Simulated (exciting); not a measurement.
Two BSE runs for the Zr L₃ edge of ZrO2 (Cubic zirconia), space group Fm-3m. Run A: exciting, all-electron LAPW+lo, PBE, exchange and screened direct term (singlet BSE), 4×4×4 shifted k points, 19 conduction bands, |G+q| up to 3 bohr⁻¹ (2 in the exchange term), full RPA screening with nempty = 39, Lorentzian half width 0.79 eV. Run B has a fault in its input.

Energy from the Kohn–Sham onset, core level to the lowest empty state found on the meshes used; one zero for both, scaled to A's maximum:

```
E (eV)     A     B
 -10.5  0.02  0.03
 -10.0  0.02  0.03
  -9.5  0.02  0.04
  -9.0  0.02  0.05
  -8.5  0.03  0.06
  -8.0  0.03  0.08
  -7.5  0.04  0.12
  -7.0  0.05  0.17
  -6.5  0.06  0.28
  -6.0  0.08  0.49
  -5.5  0.12  0.79
  -5.0  0.17  0.76
  -4.5  0.28  0.57
  -4.0  0.50  0.56
  -3.5  0.77  0.80
  -3.0  0.69  1.12
  -2.5  0.53  0.89
  -2.0  0.58  0.50
  -1.5  0.85  0.29
  -1.0  0.98  0.19
  -0.5  0.68  0.15
   0.0  0.46  0.13
   0.5  0.36  0.11
   1.0  0.24  0.08
   1.5  0.16  0.06
   2.0  0.12  0.06
   2.5  0.11  0.06
   3.0  0.10  0.05
   3.5  0.09  0.05
   4.0  0.08  0.04
   4.5  0.06  0.04
   5.0  0.05  0.04
   5.5  0.05  0.03
   6.0  0.05  0.04
   6.5  0.05  0.04
   7.0  0.05  0.04
   7.5  0.05  0.04
   8.0  0.05  0.04
   8.5  0.05  0.05
   9.0  0.05  0.04
   9.5  0.05  0.04
  10.0  0.04  0.04
  10.5  0.04  0.04
  11.0  0.04  0.04
  11.5  0.04  0.04
  12.0  0.04  0.04
  12.5  0.04  0.04
  13.0  0.05  0.05
  13.5  0.06  0.06
  14.0  0.07  0.07
  14.5  0.08  0.07
  15.0  0.09  0.08
  15.5  0.09  0.08
  16.0  0.09  0.07
  16.5  0.08  0.06
  17.0  0.07  0.05
  17.5  0.06  0.05
  18.0  0.05  0.04
  18.5  0.05  0.04
  19.0  0.05  0.04
  19.5  0.05  0.04
  20.0  0.05  0.04
  20.5  0.05  0.04
  21.0  0.05  0.04
  21.5  0.05  0.05
  22.0  0.06  0.05
  22.5  0.06  0.05
  23.0  0.06  0.05
  23.5  0.06  0.05
  24.0  0.06  0.05
```

The database entry behind the starting cell differs from later determinations by our own check (about 0.5 % short), so it need not match the best structure at ambient conditions.

**Question.** What most likely went wrong in run B?

Far too few empty states in the screening (empty states in the screening from 39 to 3). Against run A the r.m.s. difference is 77 %. Moving the earlier curve by -1.9 eV leaves 12 %. The highest maximum lies at -2.9 eV (1.13), against -1.1 eV (1.00). The first bright state moves from -3.41 to -5.33 eV. Too few states underscreen, so the attraction is too strong. Other settings could leave a like mark; this is the change that was made.

Measured cost of this study's runs, whether or not they are used above (exciting, PBE, LAPW, ZrO2, 3 atoms), on shared hosts:

| run | k-mesh | empty bands | hardware | runs | wall time |
| --- | --- | --- | --- | --- | --- |
| SCF | 5×5×5 | – | 4 MPI ranks of Arm Neoverse V1 | 2 | 20 to 24 s each |
| core-level BSE | 4×4×4 | 19 | 4 MPI ranks of Arm Neoverse V1 | 1 | 5.7 min |
| independent-particle core spectrum, from stored matrix elements | 4×4×4 | 19 | 4 threads of Arm Neoverse V1 | 1 | 1.5 s |
| core-level BSE without the direct term, from stored matrix elements | 4×4×4 | 19 | 4 threads of Arm Neoverse V1 | 1 | 57 s |
| core-level BSE, from stored matrix elements (altered settings) | 4×4×4 | 19 | 4 MPI ranks of Arm Neoverse V1 | 1 | 3.1 min |
| SCF (altered settings) | 5×5×5 | – | 4 MPI ranks of Arm Neoverse V1 | 1 | 24 s |
| core-level BSE (altered settings) | 2×2×2 | 19 | 4 MPI ranks of Arm Neoverse V1 | 1 | 38 s |

Each time is that of one step. Some steps read the files of earlier runs, which need not all be listed here.

[Banner, clock and machine lines of the logs are left out without a mark of their own.]

[Logs are printed without paths, hosts, clocks, repeated set-up lines and the standing remarks that a program may print on its own settings, such as how far it seeks lower states.]

[Hosts, paths, dates, database ids (printed as entryN), source tags and the programs' standing remarks are cut or masked in the printed files.]
